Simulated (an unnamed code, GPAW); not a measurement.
# How Ag2BrCl (model structure) absorbs and reflects light

Aim: the dielectric function of Ag2BrCl (model structure), and the optical constants that follow from it. The cell was made here by substitution or stacking, whether or not such a phase is known. It was built so: 1 of the 2 Cl atoms of the cell replaced by Br in the P2_1/m structure of AgCl. The cell is first relaxed with the unnamed code.

Main program and level: GPAW 26.7.0; DFT, PBE, plane-wave PAW (GPAW data sets), scalar-relativistic, RPA, optical limit.

## Step 1: Set-up

It takes space group Pm (No. 6, monoclinic). The conventional cell has a = 4.056 Å, b = 4.134 Å, c = 5.783 Å, α = 90.00°, β = 95.63°, γ = 90.00°. Nearest to Ag lie 2 Cl at 2.86 to 2.99 Å and 4 Br at 2.86 to 2.96 Å. Nearest to Ag lie 2 Br at 2.86 to 2.99 Å and 4 Cl at 2.86 to 2.96 Å. Br has 6 Ag at 2.86 to 2.99 Å nearest. Cl has 6 Ag at 2.86 to 2.99 Å nearest. 1 of the 2 Cl atoms of the cell replaced by Br in the P2_1/m structure of AgCl. Farther neighbours and most contacts between anions are not listed.

## Step 2: Relaxation

The structure was built or cut out here, so it is relaxed before any spectrum is computed.

This step: DFT, PBE, plane-wave PAW, default files, scalar-relativistic, relaxation (unnamed code).

Input file input.yaml:

```yaml
crystal:
  lattice:
    - [4.05565519, 0.0, 0.0]
    - [0.0, 4.13432101, 0.0]
    - [-0.56716373, 0.0, 5.75516444]
  atoms:
    - { symbol: Ag, position: [0.815981, 0.75, 0.781919] }
    - { symbol: Ag, position: [0.184019, 0.25, 0.218081] }
    - { symbol: Br, position: [0.292342, 0.25, 0.737436] }
    - { symbol: Cl, position: [0.707658, 0.75, 0.262564] }
kpoints:
  mp_grid: { grid: [6, 6, 4] }
scf:
  occupations: { method: fermi_dirac, width: 0.05 }
hamiltonian:
  xc: pbe
output:
  forces: true
  stress: true
  write_density: true
  write_potential: true
  elf: true
  volumetric_format: npy
relax:
  f_tol: 0.02
  max_steps: 50
  cell: {}
```

Launch:

```console
dft run input.yaml --threads 1 --pin off --max-ram 4096MiB --backend cpu --events-out ev --progress --plain --runs-dir out
```

Numbers of over 12 decimals in the logs are rounded to 6 here.

The log of the run:

```text
Engine: dft, aarch64-unknown-linux-gnu
Pseudopotentials: kind: paw
Pseudopotential: Ag, paw, valence charge 19, recommended cutoff 420 eV (normal), Ag.paw
Pseudopotential: Br, paw, valence charge 7, recommended cutoff 420 eV (normal), Br.paw
Pseudopotential: Cl, paw, valence charge 7, recommended cutoff 420 eV (normal), Cl.paw
Functional definition: PBE
  parameter kappa = 0.804
  parameter beta = 0.066725
  exchange = pbe_x(kappa = kappa, mu = beta*pi^2/3)
  correlation = pbe_c(beta = beta)
Crystal: 4 atoms, lattice volume = 96.499 Å³
Basis set: ecut = 420 eV, 1885 PW (Γ), exchange–correlation on 60×60×80 points (8 copies of the dense FFT grid, shifted against one another)
Bands: 32, of which v1, the nominal top of the filled ones, is band 26 counted from 1 (25 counted from 0)
Symmetry: 2 space group operations
Space group: Pm (ITA 6), of the structure as read, at distance tolerance 4.6e-5 Å
k-points: 56 of 144 (time reversal used)
Non-local potential: Ag, projectors of the file, l = 0: 3, l = 1: 2, l = 2: 2, l = 3: 1
Non-local potential: Br, projectors of the file, l = 0: 2, l = 1: 2, l = 2: 2
Non-local potential: Cl, projectors of the file, l = 0: 2, l = 1: 2, l = 2: 2
PAW form: soft (Blöchl's): semilocal exchange-correlation on the pseudo side does not see the compensation charge
PAW one-centre angular grid: Ag, 590 points (default); XC on 64 Gauss nodes
PAW one-centre angular grid: Br, 110 points (default); XC on 64 Gauss nodes
PAW one-centre angular grid: Cl, 110 points (default); XC on 64 Gauss nodes
Initial density: superposition of atomic densities (neutral atoms: chi_scale 0, normalization atom), corrected by the library's trained network
Initial wavefunctions: pseudopotential atomic-orbital guess
Functional: x = pbe(κ = 0.804, μ = 0.219515), c = pbe(β = 0.066725)
SCF iter   1: F=—  HF=-19045.181133 eV  |F-HF|=—  |Δ(HF+E_count)|=         —  Δρ=5.13e-4  dr2=3.01e-4  ethr=1.77e-3  ⟨swp⟩=5.9  Hψ=7008  notcnv=0
preconditioner: auto → Resta (q_TF=auto, 2.461 Å⁻¹)  ε∞=6.4  [insulator: Δε(μ)=0.584 eV  Ē_g=9.720 eV  σ=0.050 eV  W_gap=0.99  n_scr=24 (ndim 8)  ℏωp=22.7 eV  f_vac=0.030  D(μ)=0.00/eV (n_scr^D=0)  ε∞_Penn≈6.4]
SCF iter   2: F=—  HF=-19045.183214 eV  |F-HF|=—  |Δ(HF+E_count)|=   2.08e-3  Δρ=3.27e-4  dr2=1.24e-4  ethr=5.80e-7  ⟨swp⟩=3.0  Hψ=4627  notcnv=0  defer=2
SCF iter   3: F=—  HF=-19045.183292 eV  |F-HF|=—  |Δ(HF+E_count)|=   7.76e-5  Δρ=1.89e-4  dr2=3.21e-5  ethr=2.38e-7  ⟨swp⟩=2.0  Hψ=2731  notcnv=0  defer=2
SCF iter   4: F=—  HF=-19045.183283 eV  |F-HF|=—  |Δ(HF+E_count)|=   9.11e-6  Δρ=5.77e-5  dr2=5.08e-6  ethr=6.17e-8  ⟨swp⟩=2.1  Hψ=3022  notcnv=0  defer=2
SCF iter   5: F=—  HF=-19045.183283 eV  |F-HF|=—  |Δ(HF+E_count)|=   2.33e-7  Δρ=2.58e-5  dr2=1.00e-6  ethr=9.77e-9  ⟨swp⟩=2.6  Hψ=2675  notcnv=0  defer=2
SCF iter   6: F=-19045.183283 eV  HF=-19045.183283 eV  |F-HF|=1.12e-8  |Δ(HF+E_count)|=   7.90e-8  Δρ=5.88e-6  dr2=4.42e-8  ethr=1.92e-10  ⟨swp⟩=7.0  Hψ=12413  notcnv=0
SCF 1 converged in 6 iterations: F = -19045.183283 eV  dr2 = 4.42e-8
  greatest PAW one-centre occupation: 1.000 electrons in one spin orbital (limit 2), on the Ag atom at site 0 (counted from 0), in its partial waves of l = 0
relax step   1: F+E_penalty+E_count = -19045.18328253 eV  Δ(F+E_penalty+E_count) = +0.000e0 eV  max|allowed force component| = 1.117e-1 eV/Å  Δτ_max = 0.0000 Å  P = -1.378 GPa  Ω = 96.499 Å³  (6 SCF iters, dr2 threshold 1.00e-7 eV, accepted)
Crystal: 4 atoms, lattice volume = 93.175 Å³
Basis set: ecut = 420 eV, 1829 PW (Γ), exchange–correlation on 60×60×80 points (8 copies of the dense FFT grid, shifted against one another)
Initial density: handed on by an earlier stage of this run
Initial wavefunctions: those handed on with the density
iter 1 solved again at ethr=4.54e-5 eV; its pass at ethr=3.10e-3 eV (dr2=2.36e-2 eV) is discarded
SCF iter   1: F=—  HF=-19045.219559 eV  |F-HF|=—  |Δ(HF+E_count)|=         —  Δρ=4.69e-3  dr2=2.39e-2  ethr=4.54e-5  ⟨swp⟩=1.6  Hψ=8895  notcnv=0
preconditioner: auto → Resta (q_TF=auto, 2.476 Å⁻¹)  ε∞=6.4  [insulator: Δε(μ)=0.600 eV  Ē_g=9.902 eV  σ=0.050 eV  W_gap=0.99  n_scr=24 (ndim 8)  ℏωp=23.1 eV  f_vac=0.026  D(μ)=0.00/eV (n_scr^D=0)  ε∞_Penn≈6.4]
SCF iter   2: F=—  HF=-19045.213328 eV  |F-HF|=—  |Δ(HF+E_count)|=   6.23e-3  Δρ=2.28e-3  dr2=4.51e-3  ethr=4.54e-5  ⟨swp⟩=2.1  Hψ=2693  notcnv=0
SCF iter   3: F=—  HF=-19045.212019 eV  |F-HF|=—  |Δ(HF+E_count)|=   1.31e-3  Δρ=4.66e-4  dr2=1.32e-4  ethr=8.68e-6  ⟨swp⟩=2.0  Hψ=2682  notcnv=0
SCF iter   4: F=—  HF=-19045.212058 eV  |F-HF|=—  |Δ(HF+E_count)|=   3.97e-5  Δρ=2.01e-4  dr2=2.42e-5  ethr=2.54e-7  ⟨swp⟩=2.1  Hψ=2672  notcnv=0
SCF iter   5: F=—  HF=-19045.212059 eV  |F-HF|=—  |Δ(HF+E_count)|=   1.02e-6  Δρ=4.11e-5  dr2=2.03e-6  ethr=4.65e-8  ⟨swp⟩=2.1  Hψ=3163  notcnv=0
SCF iter   6: F=-19045.212061 eV  HF=-19045.212061 eV  |F-HF|=8.31e-8  |Δ(HF+E_count)|=   1.39e-6  Δρ=1.09e-5  dr2=1.80e-7  ethr=7.69e-10  ⟨swp⟩=9.5  Hψ=12414  notcnv=0
SCF 2 converged in 6 iterations: F = -19045.212061 eV  dr2 = 1.80e-7
relax step   2: F+E_penalty+E_count = -19045.21206088 eV  Δ(F+E_penalty+E_count) = -2.878e-2 eV  max|allowed force component| = 8.191e-2 eV/Å  Δτ_max = 0.0640 Å  P = +0.140 GPa  Ω = 93.175 Å³  energy of the carried Pulay correction = +7.395e-4 eV  (6 SCF iters, dr2 threshold 4.00e-7 eV, accepted)
Crystal: 4 atoms, lattice volume = 93.359 Å³
Basis set: ecut = 420 eV, 1831 PW (Γ), exchange–correlation on 60×60×80 points (8 copies of the dense FFT grid, shifted against one another)
iter 1 solved again at ethr=1.40e-4 eV; its pass at ethr=3.10e-3 eV (dr2=7.27e-2 eV) is discarded
SCF iter   1: F=—  HF=-19045.248281 eV  |F-HF|=—  |Δ(HF+E_count)|=         —  Δρ=6.90e-3  dr2=6.90e-2  ethr=1.40e-4  ⟨swp⟩=1.1  Hψ=8925  notcnv=0
preconditioner: auto → Resta (q_TF=auto, 2.475 Å⁻¹)  ε∞=6.4  [insulator: Δε(μ)=0.604 eV  Ē_g=9.913 eV  σ=0.050 eV  W_gap=0.99  n_scr=24 (ndim 8)  ℏωp=23.1 eV  f_vac=0.031  D(μ)=0.00/eV (n_scr^D=0)  ε∞_Penn≈6.4]
SCF iter   2: F=—  HF=-19045.231424 eV  |F-HF|=—  |Δ(HF+E_count)|=   1.69e-2  Δρ=3.22e-3  dr2=1.32e-2  ethr=1.33e-4  ⟨swp⟩=2.9  Hψ=2987  notcnv=0
SCF iter   3: F=—  HF=-19045.227708 eV  |F-HF|=—  |Δ(HF+E_count)|=   3.72e-3  Δρ=6.13e-4  dr2=2.17e-4  ethr=2.55e-5  ⟨swp⟩=2.0  Hψ=2862  notcnv=0
SCF iter   4: F=—  HF=-19045.227690 eV  |F-HF|=—  |Δ(HF+E_count)|=   1.79e-5  Δρ=2.84e-4  dr2=6.69e-5  ethr=4.17e-7  ⟨swp⟩=2.0  Hψ=3127  notcnv=0
SCF iter   5: F=—  HF=-19045.227676 eV  |F-HF|=—  |Δ(HF+E_count)|=   1.36e-5  Δρ=6.59e-5  dr2=6.62e-6  ethr=1.29e-7  ⟨swp⟩=2.4  Hψ=3119  notcnv=0
SCF iter   6: F=-19045.227680 eV  HF=-19045.227680 eV  |F-HF|=3.52e-7  |Δ(HF+E_count)|=   3.53e-6  Δρ=1.49e-5  dr2=3.41e-7  ethr=7.69e-10  ⟨swp⟩=7.6  Hψ=12592  notcnv=0
SCF 3 converged in 6 iterations: F = -19045.227680 eV  dr2 = 3.41e-7
relax step   3: F+E_penalty+E_count = -19045.22768026 eV  Δ(F+E_penalty+E_count) = -1.562e-2 eV  max|allowed force component| = 5.629e-2 eV/Å  Δτ_max = 0.0917 Å  P = +0.296 GPa  Ω = 93.359 Å³  energy of the carried Pulay correction = +6.974e-4 eV  (6 SCF iters, dr2 threshold 4.00e-7 eV, accepted)
[...]
relax step   4: F+E_penalty+E_count = -19045.24072225 eV  Δ(F+E_penalty+E_count) = -1.304e-2 eV  max|allowed force component| = 9.286e-2 eV/Å  Δτ_max = 0.1968 Å  P = -0.020 GPa  Ω = 94.420 Å³  energy of the carried Pulay correction = +4.575e-4 eV  (7 SCF iters, dr2 threshold 4.00e-7 eV, accepted)
[...]
relax step   5: F+E_penalty+E_count = -19045.24802505 eV  Δ(F+E_penalty+E_count) = -7.303e-3 eV  max|allowed force component| = 9.178e-3 eV/Å  Δτ_max = 0.0755 Å  P = +0.008 GPa  Ω = 94.219 Å³  energy of the carried Pulay correction = +5.025e-4 eV  (6 SCF iters, dr2 threshold 4.00e-7 eV, accepted)
Initial wavefunctions: pseudopotential atomic-orbital guess (no wavefunctions were taken with the density)
iter 1 solved again at ethr=5.99e-8 eV; its pass at ethr=3.10e-3 eV (dr2=3.11e-5 eV) is discarded
SCF iter   1: F=—  HF=-19045.247203 eV  |F-HF|=—  |Δ(HF+E_count)|=         —  Δρ=1.42e-4  dr2=2.18e-6  ethr=5.99e-8  ⟨swp⟩=4.1  Hψ=12700  notcnv=0
preconditioner: auto → Resta (q_TF=auto, 2.471 Å⁻¹)  ε∞=6.4  [insulator: Δε(μ)=0.618 eV  Ē_g=9.889 eV  σ=0.050 eV  W_gap=0.99  n_scr=28 (ndim 8)  ℏωp=23.0 eV  f_vac=0.035  D(μ)=0.00/eV (n_scr^D=0)  ε∞_Penn≈6.4]
SCF iter   2: F=—  HF=-19045.247316 eV  |F-HF|=—  |Δ(HF+E_count)|=   1.13e-4  Δρ=7.28e-5  dr2=6.11e-7  ethr=4.19e-9  ⟨swp⟩=2.1  Hψ=2816  notcnv=0
SCF iter   3: F=—  HF=-19045.247344 eV  |F-HF|=—  |Δ(HF+E_count)|=   2.81e-5  Δρ=9.87e-6  dr2=4.04e-8  ethr=1.18e-9  ⟨swp⟩=2.4  Hψ=3060  notcnv=0
SCF iter   4: F=—  HF=-19045.247344 eV  |F-HF|=—  |Δ(HF+E_count)|=   1.67e-7  Δρ=1.93e-6  dr2=4.29e-9  ethr=7.78e-11  ⟨swp⟩=2.0  Hψ=3133  notcnv=0
SCF iter   5: F=—  HF=-19045.247344 eV  |F-HF|=—  |Δ(HF+E_count)|=   4.53e-9  Δρ=5.06e-7  dr2=3.74e-10  ethr=8.24e-12  ⟨swp⟩=2.0  Hψ=2677  notcnv=0
SCF iter   6: F=—  HF=-19045.247344 eV  |F-HF|=—  |Δ(HF+E_count)|=  4.04e-10  Δρ=1.83e-7  dr2=4.37e-11  ethr=1.00e-12  ⟨swp⟩=2.0  Hψ=2595  notcnv=0
SCF iter   7: F=-19045.247344 eV  HF=-19045.247344 eV  |F-HF|=0.00e0  |Δ(HF+E_count)|=  4.00e-11  Δρ=3.66e-8  dr2=1.44e-12  ethr=1.00e-12  ⟨swp⟩=6.0  Hψ=8149  notcnv=0
SCF 6 converged in 7 iterations: F = -19045.247344 eV  dr2 = 1.44e-12
relax step   6: F+E_penalty+E_count = -19045.24734434 eV  Δ(F+E_penalty+E_count) = +6.807e-4 eV  max|allowed force component| = 9.179e-3 eV/Å  Δτ_max = 0.0000 Å  P = +0.005 GPa  Ω = 94.219 Å³  stress off target by 3.51e-2 GPa  SCF on the basis re-selected at this cell (its energy is not comparable with the rows above)  (7 SCF iters)
basis re-selected at this cell: Δ(F+E_penalty+E_count) = +6.807e-4 eV, ΔP = -0.003 GPa vs the last step (what re-selecting the basis moved, of the pressure what is left beyond the Pulay correction that the steps carried, after the strain that the cell walked since its last selection, with what the two solves' SCF thresholds leave and, on support functions, any second-order correction that the steps lacked; it is no m [...]
SCF converged after 7 iterations
Free energy (F): -19045.247344 eV
Harris-Foulkes:  -19045.247344 eV  (|F-HF|=0.00e0)
Internal energy: -19045.247301 eV  (E = F + TS)
E sigma→0 (E₀):  -19045.247323 eV
Entropy (-TS):   -0.000043 eV (-0.011 meV/atom)
Fermi energy:    7.924111 eV
--- Per-component energies (eV) ---
  E_band       = -751.112020
  E_kinetic    = 1349.527170
  E_local      = -6680.456795  (includes V_loc(G=0)·N_el)
  E_nonlocal   = 266.559518
  E_hartree    = 2922.327445
  E_xc         = -736.791700
  E_vxc        = -689.194145  (∫ρ·V_xc dr)
  E_paw        = -10717.007451  (= ΣΔE_a)
  E_vpaw       = -842.203394  (= ΣTr[D̂ρ^β])
  E_aug_tail   = 0.000720  (compensation charges beyond the density's cutoff)
  E_ewald      = -5449.406210
  E_smearing   = -0.000043  (= −TS)
  E_closure    = 0.000000  (closes the sum)
  Σ components = -19045.247344   (vs F -19045.247344, Δ=0.00e0)
--- Forces (eV/Å), atoms counted from 1 ---
  atom   1  Ag     0.00917898     0.00000000    -0.00086805
  atom   2  Ag     0.00354398     0.00000000    -0.00387698
  atom   3  Br    -0.00617715     0.00000000    -0.00053187
  atom   4  Cl    -0.00654627     0.00000000     0.00527739
  max |Σ_I F_I| component: 5.00e-7 eV/Å
--- Stress (GPa, compression-positive) ---
        0.033146       0.000000       0.011016
        0.000000       0.009686       0.000000
        0.011016       0.000000      -0.027986
  P = ⅓ Tr σ = 0.0049 GPa (0.049 kbar)
--- Band table (eV; the first three rows and the last of 56) ---
  k-point 0: bands = [... 22 lower, 5.3996, 5.4278, 5.4610, 5.4690, 8.1990, 9.4416, 14.9236, 16.0957, ... 2 higher]
  k-point 1: bands = [... 22 lower, 5.6598, 5.6644, 5.7347, 5.8744, 9.2434, 9.9990, 15.1020, 15.2746, ... 2 higher]
  k-point 2: bands = [... 22 lower, 5.7907, 5.7953, 5.9385, 6.0295, 10.4264, 10.9925, 14.3111, 14.5592, ... 2 higher]
  k-point 55: bands = [... 22 lower, 5.4436, 5.4444, 6.0053, 6.2856, 10.9420, 11.7511, 14.6872, 14.7028, ... 2 higher]
--- Relaxed structure (5 steps of the walk, 5 accepted, 1 SCFs on fresh bases) ---
  F+E_penalty+E_count = -19045.24734434 eV   max|allowed force component| = 9.179e-3 eV/Å   (the final SCF, on the basis selected at the relaxed cell)
  cell:  # Å, volume = 94.2194 Å³
    - [4.053309, 4.4019107962201677e-17, 0.198244]
    - [4.48729278904967e-17, 4.065391, -3.7668115424066705e-18]
    - [-0.285517, -1.1399433397997229e-17, 5.703826]
  atoms:
    - { symbol: Ag, position: [0.748533, 0.75, 0.750020] }
    - { symbol: Ag, position: [0.249240, 0.25, 0.250520] }
    - { symbol: Br, position: [0.250359, 0.25, 0.750054] }
    - { symbol: Cl, position: [0.751868, 0.75, 0.249406] }
```

Elapsed: 76 s, on 1 thread of Arm Neoverse V2, shared host; peak memory 0.41 GiB.

Relaxation path:

| step | energy less that of the first step (eV) | largest force component (eV/Å) | pressure (GPa) | volume (Å³) |
| --- | --- | --- | --- | --- |
| 1 | 0.0000 | 0.1117 | -1.38 | 96.50 |
| 2 | -0.0288 | 0.0819 | 0.14 | 93.17 |
| 3 | -0.0444 | 0.0563 | 0.30 | 93.36 |
| 4 | -0.0574 | 0.0929 | -0.02 | 94.42 |
| 5 | -0.0647 | 0.0092 | 0.01 | 94.22 |
| 6* | -0.0641 | 0.0092 | 0.00 | 94.22 |

Relaxation steps marked * repeat the geometry before them on a plane-wave basis chosen anew for their cell, so energy and pressure can jump there.

Forces are held to the 2 operations that the run works with; a distortion that breaks them can't arise in this run.

```
     cell as run  before  after  change
           a (Å)   4.056  4.058  +0.1 %
           b (Å)   4.134  4.065  -1.7 %
           c (Å)   5.783  5.711  -1.2 %
           β (°)   95.63  90.07  -5.8 %
volume (Å³/atom)   24.12  23.55  -2.4 %
```

The atoms that moved most (Å, as changes of fractional coordinates times the final cell):

```csv
atom,dx,dy,dz,length
Ag1,-0.264,0.000,-0.195,0.329
Ag2,0.255,0.000,0.198,0.323
Cl4,0.183,0.000,-0.066,0.195
Br3,-0.174,0.000,0.064,0.185
```

The relaxed structure:

```cif
data_structure
_symmetry_space_group_name_H-M 'P 1'
_symmetry_Int_Tables_number 1
_cell_length_a 4.0582
_cell_length_b 4.0654
_cell_length_c 5.7110
_cell_angle_alpha 90.000
_cell_angle_beta 90.066
_cell_angle_gamma 90.000
_cell_volume 94.22
loop_
_atom_site_label
_atom_site_type_symbol
_atom_site_fract_x
_atom_site_fract_y
_atom_site_fract_z
_atom_site_occupancy
Ag1 Ag 0.74853 0.75000 0.75002 1
Ag2 Ag 0.24924 0.25000 0.25052 1
Br3 Br 0.25036 0.25000 0.75005 1
Cl4 Cl 0.75187 0.75000 0.24941 1
```

The relaxation ends with a largest force component of 0.0092 eV/Å and a pressure of 0.00 GPa.

(Continued in part 2 of 3.)

[Machine, clock and banner lines and Python warnings are left out of the logs.]

[Logs are printed without paths, hosts, clocks, repeated set-up lines and the standing remarks that a program may print on its own settings, such as how far it seeks lower states.]

[Hosts, paths, dates, database ids (printed as entryN), source tags and the programs' standing remarks are cut or masked in the printed files.]
